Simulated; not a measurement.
# Simulated XPS, UPS and emission spectra of SnI2O6F2

Aim: the valence spectrum of SnI2O6F2 from He I to hard X-rays, and which orbitals make each feature. Spin–orbit coupling is left out of the bands throughout.

Method: DFT, PBEsol, plane-wave PAW, default files, scalar-relativistic, in the first sound run; inputs show where later runs differ.

## (1) The structure

It takes space group P2_1 (No. 4, monoclinic). Conventional cell: a = 5.436 Å, b = 9.910 Å, c = 6.281 Å, α = 90.00°, β = 105.44°, γ = 90.00°. Nearest to I lie 3 O at 1.80 to 1.84 Å. Nearest to I lie 3 O at 1.79 to 1.85 Å. Sn has 2 F at 1.95 to 1.97 Å and 4 O at 2.03 to 2.06 Å nearest. Nearest to F lie 1 Sn at 1.95 Å. Nearest to F lie 1 Sn at 1.97 Å. O has 1 I at 1.79 Å nearest. Farther neighbours and most contacts between anions are not listed.

## (2) The base run

The base run gives the projected DOS, from which the spectra are built. The DOS is taken on a denser mesh than the density.

The input, input.yaml:

```yaml
crystal:
  lattice:
    - [5.436, 0.0, 0.0]
    - [0.0, 9.91, 0.0]
    - [-1.6721850919, 0.0, 6.0543173041]
  atoms:
    - { symbol: I, position: [0.80788, 0.52035, 0.63372] }
    - { symbol: I, position: [0.19212, 0.02035, 0.36628] }
    - { symbol: I, position: [0.58269, 0.74455, 0.94551] }
    - { symbol: I, position: [0.41731, 0.24455, 0.05449] }
    - { symbol: Sn, position: [0.19466, 0.62865, 0.28763] }
    - { symbol: Sn, position: [0.80534, 0.12865, 0.71237] }
    - { symbol: F, position: [0.1011, 0.4967, 0.0487] }
    - { symbol: F, position: [0.8989, 0.9967, 0.9513] }
    - { symbol: F, position: [0.2881, 0.7631, 0.5265] }
    - { symbol: F, position: [0.7119, 0.2631, 0.4735] }
    - { symbol: O, position: [0.5238, 0.5695, 0.8787] }
    - { symbol: O, position: [0.4762, 0.0695, 0.1213] }
    - { symbol: O, position: [0.5338, 0.5268, 0.3901] }
    - { symbol: O, position: [0.4662, 0.0268, 0.6099] }
    - { symbol: O, position: [0.3485, 0.7632, 0.1102] }
    - { symbol: O, position: [0.6515, 0.2632, 0.8898] }
    - { symbol: O, position: [0.8614, 0.7376, 0.1822] }
    - { symbol: O, position: [0.1386, 0.2376, 0.8178] }
    - { symbol: O, position: [0.8615, 0.695, 0.7076] }
    - { symbol: O, position: [0.1385, 0.195, 0.2924] }
    - { symbol: O, position: [0.0485, 0.5033, 0.4782] }
    - { symbol: O, position: [0.9515, 0.0033, 0.5218] }
kpoints:
  mp_grid: { grid: [4, 2, 4] }
  band_path:
    path:
      - [0.0, 0.0, 0.0]
      - [0.0, 0.5, 0.0]
      - [0.0, 0.5, 0.5]
      - [0.0, 0.0, 0.5]
      - [0.0, 0.0, 0.0]
      - [-0.5, 0.0, 0.5]
      - [-0.5, 0.5, 0.5]
      - [0.0, 0.5, 0.0]
      - [-0.5, 0.5, 0.0]
      - [-0.5, 0.0, 0.0]
    npoints: 6
scf:
  occupations: { method: fermi_dirac, width: 0.02 }
  n_extra_bands: 40
hamiltonian:
  xc: pbesol
  pseudopotentials: { kind: paw }
output:
  forces: true
  stress: true
  dos:
    projected:
      site_lists:
        I: [0, 1, 2, 3]
        Sn: [4, 5]
        F: [6, 7, 8, 9]
        O: [10, 11, 12, 13, 14, 15, 16, 17, 18, 19, 20, 21]
    de: 0.05
    e_range: [-36, 12]
    nscf_kmesh: { grid: [8, 4, 6] }
  fatbands: true
  write_density: true
  write_potential: true
  elf: true
  volumetric_format: npy
```

Started as:

```console
dft run input.yaml --threads 4 --pin off --max-ram 8192MiB --backend cpu --events-out ev --progress --plain --runs-dir out
```

Numbers of over 12 decimals in the logs are rounded to 6 here.

Log:

```text
scf.n_extra_bands = 40 over 98 filled bands (N_el = 196.0): the run solves 138 bands
Engine: dft, aarch64-unknown-linux-gnu
Pseudopotentials: kind: paw
Pseudopotential: I, paw, valence charge 17, recommended cutoff 420 eV (normal), I.paw
Pseudopotential: Sn, paw, valence charge 14, recommended cutoff 420 eV (normal), Sn.paw
Pseudopotential: F, paw, valence charge 7, recommended cutoff 420 eV (normal), F.paw
Pseudopotential: O, paw, valence charge 6, recommended cutoff 420 eV (normal), O.paw
Functional definition: PBEsol
  exchange = pbesol_x
  correlation = pbesol_c
Crystal: 22 atoms, lattice volume = 326.151 Å³
Basis set: ecut = 420 eV, 6365 PW (Γ), exchange–correlation on 80×144×90 points (8 copies of the dense FFT grid, shifted against one another)
Bands: 138, of which v1, the nominal top of the filled ones, is band 98 counted from 1 (97 counted from 0)
Symmetry: 2 space group operations
Space group: P21 (ITA 4), of the structure as read, at distance tolerance 6.9e-5 Å
k-points: 20 of 32
Non-local potential: I, projectors of the file, l = 0: 2, l = 1: 2, l = 2: 2, l = 3: 2
Non-local potential: Sn, projectors of the file, l = 0: 2, l = 1: 2, l = 2: 2, l = 3: 2
Non-local potential: F, projectors of the file, l = 0: 2, l = 1: 2, l = 2: 1
Non-local potential: O, projectors of the file, l = 0: 2, l = 1: 2, l = 2: 1
PAW form: soft (Blöchl's): semilocal exchange-correlation on the pseudo side does not see the compensation charge
PAW frozen core: I, regenerated for the run's functional, and the local potential with it (the file was generated under x = pbe(κ = 0.804, μ = 0.219515), c = pbe(β = 0.066725))
PAW frozen core: Sn, regenerated for the run's functional, and the local potential with it (the file was generated under x = pbe(κ = 0.804, μ = 0.219515), c = pbe(β = 0.066725))
PAW frozen core: F, regenerated for the run's functional, and the local potential with it (the file was generated under x = pbe(κ = 0.804, μ = 0.219515), c = pbe(β = 0.066725))
PAW frozen core: O, regenerated for the run's functional, and the local potential with it (the file was generated under x = pbe(κ = 0.804, μ = 0.219515), c = pbe(β = 0.066725))
PAW one-centre angular grid: I, 590 points (default); XC on 64 Gauss nodes
PAW one-centre angular grid: Sn, 590 points (default); XC on 64 Gauss nodes
PAW one-centre angular grid: F, 110 points (default); XC on 64 Gauss nodes
PAW one-centre angular grid: O, 110 points (default); XC on 64 Gauss nodes
Initial density: superposition of atomic densities (neutral atoms: chi_scale 0, normalization atom), corrected by the library's trained network
Initial wavefunctions: pseudopotential atomic-orbital guess
Functional: x = pbesol(κ = 0.804, μ = 0.123457), c = pbesol(β = 0.046)
SCF iter   1: F=—  HF=-51541.026349 eV  |F-HF|=—  |Δ(HF+E_count)|=         —  Δρ=1.32e-2  dr2=4.10e-1  ethr=1.77e-3  ⟨swp⟩=7.0  Hψ=13954  notcnv=0  defer=449
preconditioner: auto → Resta (q_TF=auto, 2.506 Å⁻¹)  ε∞=3.0  [insulator: Δε(μ)=3.434 eV  Ē_g=18.182 eV  σ=0.020 eV  W_gap=1.00  n_scr=90 (ndim 8)  ℏωp=25.7 eV  f_vac=0.134  D(μ)=0.00/eV (n_scr^D=0)  ε∞_Penn≈3.0]
SCF iter   2: F=—  HF=-51540.915287 eV  |F-HF|=—  |Δ(HF+E_count)|=   1.11e-1  Δρ=2.70e-3  dr2=1.60e-2  ethr=2.09e-4  ⟨swp⟩=2.9  Hψ=4334  notcnv=0  defer=669
SCF iter   3: F=—  HF=-51540.913234 eV  |F-HF|=—  |Δ(HF+E_count)|=   2.05e-3  Δρ=1.14e-3  dr2=2.85e-3  ethr=8.16e-6  ⟨swp⟩=2.0  Hψ=3401  notcnv=0  defer=669
SCF iter   4: F=—  HF=-51540.913904 eV  |F-HF|=—  |Δ(HF+E_count)|=   6.71e-4  Δρ=4.68e-4  dr2=6.33e-4  ethr=1.45e-6  ⟨swp⟩=2.0  Hψ=3542  notcnv=0  defer=669
SCF iter   5: F=—  HF=-51540.913922 eV  |F-HF|=—  |Δ(HF+E_count)|=   1.81e-5  Δρ=1.77e-4  dr2=1.00e-4  ethr=3.23e-7  ⟨swp⟩=2.0  Hψ=3385  notcnv=0  defer=669
SCF iter   6: F=—  HF=-51540.913858 eV  |F-HF|=—  |Δ(HF+E_count)|=   6.45e-5  Δρ=6.54e-5  dr2=1.29e-5  ethr=5.10e-8  ⟨swp⟩=2.0  Hψ=3225  notcnv=0  defer=669
SCF iter   7: F=—  HF=-51540.913865 eV  |F-HF|=—  |Δ(HF+E_count)|=   6.71e-6  Δρ=3.17e-5  dr2=2.89e-6  ethr=6.58e-9  ⟨swp⟩=2.0  Hψ=3643  notcnv=0  defer=669
SCF iter   8: F=—  HF=-51540.913866 eV  |F-HF|=—  |Δ(HF+E_count)|=   1.47e-6  Δρ=1.01e-5  dr2=3.39e-7  ethr=1.47e-9  ⟨swp⟩=2.0  Hψ=3090  notcnv=0  defer=669
SCF iter   9: F=—  HF=-51540.913866 eV  |F-HF|=—  |Δ(HF+E_count)|=   2.92e-7  Δρ=6.19e-6  dr2=1.20e-7  ethr=5.10e-11  ⟨swp⟩=20.2  Hψ=24909  notcnv=0
SCF iter  10: F=-51540.913866 eV  HF=-51540.913866 eV  |F-HF|=1.78e-8  |Δ(HF+E_count)|=   2.28e-8  Δρ=1.83e-6  dr2=1.01e-8  ethr=5.10e-11  ⟨swp⟩=8.2  Hψ=14212  notcnv=0
SCF 1 converged in 10 iterations: F = -51540.913866 eV  dr2 = 1.01e-8
  greatest PAW one-centre occupation: 1.000 electrons in one spin orbital (limit 2), on the I atom at site 3 (counted from 0), in its partial waves of l = 2
NSCF: frozen V_eff on 55 k-points
NSCF: frozen V_eff on 78 k-points
SCF converged after 10 iterations
Free energy (F): -51540.913866 eV
Harris-Foulkes:  -51540.913866 eV  (|F-HF|=1.78e-8)
Internal energy: -51540.913866 eV  (E = F + TS)
E sigma→0 (E₀):  -51540.913866 eV
Fermi energy:    6.872588 eV
--- Per-component energies (eV) ---
  E_band       = -2185.372737
  E_kinetic    = 4067.180267
  E_local      = -17736.831366  (includes V_loc(G=0)·N_el)
  E_nonlocal   = 463.878846
  E_hartree    = 8169.028768
  E_xc         = -2445.594807
  E_vxc        = -2223.296047  (∫ρ·V_xc dr)
  E_paw        = -29698.044022  (= ΣΔE_a)
  E_vpaw       = -3094.398781  (= ΣTr[D̂ρ^β])
  E_aug_tail   = 0.037834  (compensation charges beyond the density's cutoff)
  E_ewald      = -14363.380860
  E_core_change = 2.811473  (= ΣΔE_core)
  E_smearing   = -0.000000  (= −TS)
  E_closure    = 0.000000  (closes the sum)
  Σ components = -51540.913866   (vs F -51540.913866, Δ=0.00e0)
--- Forces (eV/Å), atoms counted from 1 ---
  atom   1  I     -0.14535592    -0.68634156     0.84186364
  atom   2  I      0.14535592    -0.68634156    -0.84186364
  atom   3  I      0.04411154     0.50710638    -0.99824316
  atom   4  I     -0.04411154     0.50710638     0.99824316
  atom   5  Sn     0.06045425     0.03145021    -0.00656491
  atom   6  Sn    -0.06045425     0.03145021     0.00656491
  atom   7  F     -0.03862711    -0.32508680    -0.33578270
  atom   8  F      0.03862711    -0.32508680     0.33578270
  atom   9  F      0.07216120     0.27714420     0.28528029
  atom  10  F     -0.07216120     0.27714420    -0.28528029
  atom  11  O     -0.03119870    -0.64642282    -0.14191293
  atom  12  O      0.03119870    -0.64642282     0.14191293
  atom  13  O     -0.28199219     0.10051095    -0.50337733
  atom  14  O      0.28199219     0.10051095     0.50337733
  atom  15  O     -0.19021976     0.13636732     0.10525457
  atom  16  O      0.19021976     0.13636732    -0.10525457
  atom  17  O      0.39118635     0.01659004     0.69966895
  atom  18  O     -0.39118635     0.01659004    -0.69966895
  atom  19  O     -0.05856908     0.73607043     0.11166010
  atom  20  O      0.05856908     0.73607043    -0.11166010
  atom  21  O      0.20057559    -0.14738107    -0.08757191
  atom  22  O     -0.20057559    -0.14738107     0.08757191
  max |Σ_I F_I| component: 1.45e-5 eV/Å
--- Stress (GPa, compression-positive) ---
        2.867715      -0.000000       0.918693
       -0.000000       3.654888      -0.000000
        0.918694      -0.000000       3.036092
  P = ⅓ Tr σ = 3.1862 GPa (31.862 kbar)
--- Band table (eV; the first three rows and the last of 20) ---
  k-point 0: bands = [... 94 lower, 4.8896, 4.9258, 4.9877, 4.9965, 9.1719, 9.3710, 9.4899, 9.5310, ... 36 higher]
  k-point 1: bands = [... 94 lower, 4.8099, 4.8689, 5.0197, 5.0487, 8.9177, 9.1534, 9.5671, 9.8266, ... 36 higher]
  k-point 2: bands = [... 94 lower, 4.7957, 4.8028, 5.0521, 5.0657, 8.6146, 8.8059, 9.6933, 9.7558, ... 36 higher]
  k-point 19: bands = [... 94 lower, 4.8760, 4.8760, 4.9607, 4.9607, 9.6843, 9.6843, 9.8805, 9.8805, ... 36 higher]
```

The job ended after 4.7 min (4 threads of Arm Neoverse V2, shared host; peak memory 2.9 GiB; 19 min of CPU time).

This step gave:

```
free energy                                    : -51540.9139 eV
Fermi energy                                   : 6.873 eV
symmetry operations                            : 2
pressure                                       : 3.186 GPa
gap on the k-mesh                              : 3.515 eV
zero of energy                                 : valence-band maximum
share of occupied states in no projected shell : 0.0098 of the occupied states in the window
gap on the path                                : 3.515 eV
least direct gap on the path                   : 3.549 eV
valence top on path                            : 0 eV
```

The electronic bands at the labelled points (eV, zero at the valence-band maximum; v1 is the highest filled band, c1 the lowest empty one):

```tsv
point	v4	v3	v2	v1	c1	c2	c3	c4
Γ	-0.21	-0.17	-0.11	-0.10	4.07	4.27	4.39	4.43
halfway	-0.21	-0.19	-0.10	-0.10	4.12	4.27	4.40	4.43
Z	-0.21	-0.21	-0.10	-0.10	4.22	4.22	4.41	4.41
halfway	-0.25	-0.25	-0.07	-0.07	3.92	3.92	4.60	4.60
D	-0.28	-0.28	-0.04	-0.04	3.59	3.59	4.63	4.63
halfway	-0.29	-0.29	-0.05	-0.03	3.53	3.67	4.61	4.65
B	-0.30	-0.30	-0.05	-0.03	3.52	3.71	4.59	4.66
halfway	-0.29	-0.23	-0.08	-0.05	3.82	4.05	4.47	4.73
Γ	-0.21	-0.17	-0.11	-0.10	4.07	4.27	4.39	4.43
halfway	-0.37	-0.26	-0.09	0.00	4.04	4.09	4.71	5.12
A	-0.28	-0.17	-0.15	-0.12	4.57	4.66	4.71	4.73
halfway	-0.26	-0.19	-0.15	-0.13	4.58	4.61	4.73	4.80
E	-0.22	-0.22	-0.14	-0.14	4.58	4.58	4.78	4.78
halfway	-0.30	-0.30	-0.04	-0.04	4.04	4.04	5.01	5.01
Z	-0.21	-0.21	-0.10	-0.10	4.22	4.22	4.41	4.41
halfway	-0.23	-0.23	-0.07	-0.07	3.90	3.90	4.79	4.79
C2	-0.25	-0.25	-0.04	-0.04	3.71	3.71	4.62	4.62
halfway	-0.28	-0.23	-0.06	-0.04	3.72	3.73	4.59	4.65
Y2	-0.29	-0.22	-0.07	-0.04	3.73	3.75	4.58	4.67
```

Of the projections kept (I s, I p, Sn s, F p, O s, O p, not projected), the largest for each band there; the rest of the weight can lie on other orbitals:

```tsv
point	v4	v3	v2	v1	c1	c2	c3	c4
Γ	O p 0.93	O p 0.92	O p 0.91	O p 0.87	I p 0.54	I p 0.43	I p 0.31	I p 0.54
Z	O p 0.92	O p 0.92	O p 0.90	O p 0.90	I p 0.51	I p 0.51	I p 0.37	I p 0.37
D	O p 0.82	O p 0.82	O p 0.87	O p 0.87	I p 0.35	I p 0.35	I p 0.50	I p 0.50
B	O p 0.78	O p 0.77	O p 0.91	O p 0.84	I p 0.36	I p 0.34	I p 0.50	I p 0.51
Γ	O p 0.93	O p 0.92	O p 0.91	O p 0.87	I p 0.54	I p 0.43	I p 0.31	I p 0.54
A	O p 0.84	O p 0.93	O p 0.90	O p 0.82	I p 0.39	I p 0.32	I p 0.49	I p 0.55
```

The DOS has structure finer than the step of the table below, so its rows give means over 1 eV, whole bins alone (the curve runs from -23.6 to 13.6 eV). Peaks (eV: height): total -22.1: 40, -21.3: 40, -19.6: 105, -17.2: 41.0; O 2p -1.2: 20.3, -0.8: 27.1, -0.5: 35.7, -0.1: 30.0; F 2p -3.9: 6.34, -2.3: 14.0, -2.0: 8.88, -1.8: 8.44; I 5p -17.2: 5.51, -5.8: 5.22, 4.9: 5.89, 5.9: 6.20; O 2s -19.9: 4.01, -17.2: 31.5, -16.4: 12.2.

Table of DOS by E, zero at the valence-band maximum; means over each step; 7 of 11 lines; values in states/eV/cell:

```tsv
E (eV)	total	O 2p	F 2p	I 5p	O 2s	I 5s	Sn 5p
-23	0	0	0	0	0	0	0
-22	4.00	0.00343	0.0464	0.0206	0.00843	0.0101	0.00170
-21	5.21	0.0249	0.0111	0.0397	0.334	0.144	0.391
-20	18.2	0.304	0.0230	0.241	2.73	1.46	0.140
-19	8.56	0.320	0.0190	0.213	1.88	1.11	0.103
-18	0.00569	2.2e-4	3.4e-5	8.5e-5	7.9e-4	6.7e-4	1.2e-5
-17	13.0	0.254	0.0218	1.57	9.76	0.0385	0.394
-16	2.98	0.0763	0.00137	0.293	2.30	0.00485	0.00789
-15	0	0	0	0	0	0	0
-14	0	0	0	0	0	0	0
-13	0	0	0	0	0	0	0
-12	0	0	0	0	0	0	0
-11	4.63	0.815	0.0509	0.228	1.29	1.93	0.0921
-10	3.37	0.577	0.0376	0.165	1.08	1.33	0.0827
-9	0	0	0	0	0	0	0
-8	0.176	0.0772	0.0257	0.0233	0.00180	0.00105	3.2e-4
-7	3.53	1.47	0.479	0.525	0.107	0.121	0.0262
-6	6.53	3.49	0.359	1.78	0.242	0.106	0.421
-5	9.70	4.85	1.11	2.54	0.766	0.0614	0.171
-4	10.4	3.63	3.83	1.62	0.532	0.0584	0.338
-3	11.1	4.17	5.41	0.566	0.337	0.0636	0.314
-2	18.7	9.66	7.91	0.363	0.150	0.0867	0.130
-1	23.2	18.8	2.85	0.545	0.135	0.256	0.114
0	12.6	11.3	0.391	0.320	0.0334	0.334	0.0192
1	0	0	0	0	0	0	0
2	0	0	0	0	0	0	0
3	0.00188	3.6e-4	1.2e-4	6.7e-4	2.0e-4	0	0
4	4.39	0.954	0.266	1.70	0.420	0.0215	0.0452
5	9.63	2.80	0.180	4.81	0.631	0.137	0.292
6	8.10	2.77	0.146	3.53	0.390	0.328	0.153
7	4.44	1.59	0.120	1.46	0.129	0.176	0.0773
8	1.43	0.526	0.0509	0.349	0.00859	0.0526	0.0182
9	3.57	0.298	0.148	0.0704	0.0618	0.0164	2.09
10	5.57	0.543	0.149	0.107	0.137	0.0283	2.79
11	10.4	0.505	0.0889	0.136	0.150	0.0284	1.96
12	12.7	0.389	0.0639	0.127	0.0765	0.0292	0.951
13	9.90	0.197	0.0295	0.0667	0.0189	0.0111	0.263
```

Sums over each group's atoms; a table of it gives point samples, which can step over narrow peaks. Table of DOS of the group by E, zero at the valence-band maximum; 7 of 10 lines; values in states/eV:

```tsv
E (eV)	O: O 2p	F: F 2p	I: I 5p	O: O 2s	I: I 5s	Sn: Sn 5p	Sn: Sn 5s
-22	0.00504	0.0681	0.0302	0.0124	0.0149	0.00249	0.164
-20	0.337	0.00713	0.309	3.41	2.04	0.183	0.222
-18	0	0	0	0	0	0	0
-16	0	0	0	0	0	0	0
-14	0	0	0	0	0	0	0
-12	0	0	0	0	0	0	0
-10	0.674	0.0369	0.205	1.38	1.64	0.0965	0.0330
-8	0	0	0	0	0	0	0
-6	3.61	0.387	1.90	0.218	0.0846	0.474	0.00981
-4	4.26	5.46	1.88	0.569	0.0656	0.525	0.0944
-2	8.94	6.21	0.287	0.132	0.0583	0.155	0.0221
0	7.56	0.221	0.266	0.0225	0.310	0.0128	0.0115
2	0	0	0	0	0	0	0
4	1.65	0.483	2.96	0.745	0.0320	0.0645	1.38
6	2.91	0.129	3.39	0.378	0.448	0.115	0.272
8	0	0	0	0	0	0	4.4e-6
10	0.754	0.196	0.128	0.204	0.0429	3.84	0.0113
12	0.360	0.0565	0.131	0.0585	0.0257	0.763	0.0209
```

Simulated valence spectra by photon energy, shown to 13 eV, since a deeper line would dwarf them at some energies; the 100 % can be that line's tail at the edge; this run's widths, added to any smearing of the DOS itself: Gaussian 0.45 eV, Lorentzian 0.05 eV plus 0.05 an eV of depth. The intensity by binding energy, zero at the valence-band maximum; values in % of the maximum within 13 eV:

```tsv
binding energy (eV)	21.2 eV	40.8 eV	1486.7 eV	5414.7 eV
-1.0	1.14	1.20	2.28	1.26
-0.5	3.11	3.17	3.78	2.38
0.0	49.4	48.8	36.5	28.9
0.5	99.7	99.8	56.6	35.8
1.0	89.8	92.4	60.4	35.2
1.5	84.0	90.9	57.9	27.6
2.0	58.1	68.2	47.7	20.6
2.5	51.7	65.8	54.7	23.4
3.0	33.3	38.9	50.5	28.9
3.5	30.7	31.9	68.9	46.7
4.0	35.2	34.9	81.4	57.3
4.5	32.4	28.5	81.9	59.8
5.0	34.2	26.9	89.1	68.5
5.5	34.9	25.7	86.8	72.3
6.0	24.0	17.6	60.8	52.2
6.5	8.80	7.19	30.9	28.2
7.0	9.67	8.53	38.0	37.5
7.5	7.14	6.53	29.2	28.5
8.0	2.08	2.08	12.9	10.8
8.5	0.944	1.19	11.3	8.90
9.0	0.607	1.18	15.6	12.9
9.5	-	2.12	35.5	32.2
10.0	-	4.41	76.8	73.9
10.5	-	5.41	93.8	92.7
11.0	-	5.38	96.8	96.8
11.5	-	2.65	48.7	45.9
12.0	-	1.12	22.2	17.2
12.5	-	0.766	16.9	10.6
```

Maxima picked by a test of local sharpness, so broad peaks and shoulders can be missing; peaks within 0.45 eV of a curve's cut are left out. Valence peaks, by row:

```tsv
photon energy (eV)	binding energy (eV)	height (% of the maximum within 13 eV)	main shell	its share (%)
21.2	7.116	9.942	O 2p	62.22
21.2	5.616	35.33	O 2p	59.28
21.2	4.866	34.63	O 2p	57.05
21.2	4.016	35.24	O 2p	47.62
21.2	2.416	52.56	O 2p	49.77
21.2	0.4662	100	O 2p	94.21
40.8	19.57	17.73	Sn 4d	72.39
40.8	17.02	11.66	O 2s	74.1
40.8	7.166	8.869	O 2p	70.57
40.8	5.566	25.88	O 2p	80.93
40.8	3.916	35.09	O 2p	47.59
40.8	2.416	67.02	F 2p	59.87
40.8	1.266	93.56	O 2p	80.53
40.8	0.4662	100	O 2p	94.33
1487	19.57	854.8	Sn 4d	85.52
1487	17.02	297	O 2s	60.68
1487	10.87	100	I 5s	49.09
1487	7.116	39.11	Sn 5s	29.56
1487	5.566	87.05	I 5p	61.39
1487	4.866	90.4	I 5p	55.19
1487	4.116	82.18	I 5p	46.74
1487	2.516	54.86	F 2p	36.52
1487	1.166	61.5	O 2p	28.74
1487	0.3662	57.96	O 2p	36.4
5415	19.57	288	Sn 4d	67.91
5415	17.02	134.4	O 2s	58.7
5415	10.87	100	I 5s	73.59
5415	7.116	38.82	Sn 5s	43.89
5415	5.616	73.28	I 5p	73.05
5415	4.166	58.78	I 5p	66.46
5415	1.016	35.28	I 5p	37.84
5415	0.2662	41.35	I 5s	58.17
```

The intensity has structure finer than the step of the table below, so its rows give means over 1 eV, whole bins alone (the curve runs from -23.6 to 1.41 eV). Peaks (eV: height): F K -2.4: 99.4; F K, E along x -2.5: 150; F K, E along y -4.0: 61.9, -1.9: 69.0; F K, E along z -2.4: 82.8; O K -0.5: 98.8.

Shapes are the site's partial DOS without matrix elements, which overweights lines from ligand s bands. The intensity by emission energy less the core level's binding energy, zero at the valence-band maximum; means over each step; 7 of 8 lines; values in % of the unpolarised maximum:

```tsv
emission energy less the core level's binding energy (eV)	F K	F K, E along x	F K, E along y	F K, E along z	O K	O K, E along x	O K, E along y
-23	0.145	0.0369	0.192	0.208	0.0890	0.0887	0.101
-22	0.282	0.0465	0.385	0.413	0.155	0.149	0.186
-21	0.196	0.0706	0.255	0.263	0.373	0.338	0.487
-20	0.215	0.169	0.232	0.244	0.931	0.906	1.11
-19	0.231	0.158	0.247	0.289	1.01	1.09	1.06
-18	0.165	0.0871	0.181	0.228	0.568	0.569	0.641
-17	0.207	0.0880	0.226	0.307	0.798	0.712	1.00
-16	0.138	0.0838	0.147	0.183	0.472	0.488	0.523
-15	0.121	0.0883	0.127	0.147	0.222	0.238	0.222
-14	0.137	0.102	0.143	0.165	0.211	0.237	0.191
-13	0.172	0.124	0.179	0.213	0.291	0.341	0.239
-12	0.268	0.169	0.274	0.360	0.726	0.879	0.539
-11	0.619	0.292	0.599	0.967	2.80	3.50	1.92
-10	0.657	0.295	0.652	1.03	2.39	3.35	1.28
-9	0.613	0.332	0.644	0.862	0.945	1.22	0.632
-8	1.68	0.502	1.77	2.77	2.07	2.80	1.22
-7	4.41	0.929	4.77	7.54	6.03	8.52	3.65
-6	5.50	2.60	4.95	8.94	14.3	19.9	7.68
-5	13.8	4.87	18.6	18.0	19.9	19.7	22.3
-4	36.3	10.7	52.7	45.4	17.3	14.2	23.1
-3	57.1	72.1	43.0	56.3	20.1	21.1	22.4
-2	74.8	103	65.9	55.6	43.2	34.9	55.1
-1	32.6	41.5	32.6	23.6	80.3	70.0	86.6
0	6.77	7.40	5.73	7.17	48.5	55.7	31.8
```

Sums over each group's atoms; left-over states aren't shared out by site. Site centres, by row:

```tsv
group	element	shell	occupied states	centre of occupied part (eV)	centre up to the window's top (eV)
I	I	5s	7.112	-12.86	-10.8
I	I	5p	11.04	-7.452	-0.5049
I	I	4d	0.09077	-9.915	-7.711
Sn	Sn	5s	1.705	-10.1	-0.9918
Sn	Sn	5p	2.744	-10.18	5.186
Sn	Sn	4d	19.98	-19.43	-19.41
F	F	2s	7.612	-20.63	-19.37
F	F	2p	22.57	-2.871	-2.337
O	O	2s	21.69	-15.49	-13.62
O	O	2p	59.75	-2.588	-1.19
```

(Part 1 of 4 ends here.)

[Logs are printed without paths, hosts, clocks, repeated set-up lines and the standing remarks that a program may print on its own settings, such as how far it seeks lower states.]

[Hosts, paths, dates, database ids (printed as entryN), source tags and the programs' standing remarks are cut or masked in the printed files.]

[Maps of the electrostatic potential energy from the program leave out the sawtooth potential of an applied field or a dipole correction, so their vacuum need not be flat; work functions include it.]

[Peak lists hold at most the 14 tallest peaks of each spectrum; further lines can be left out.]
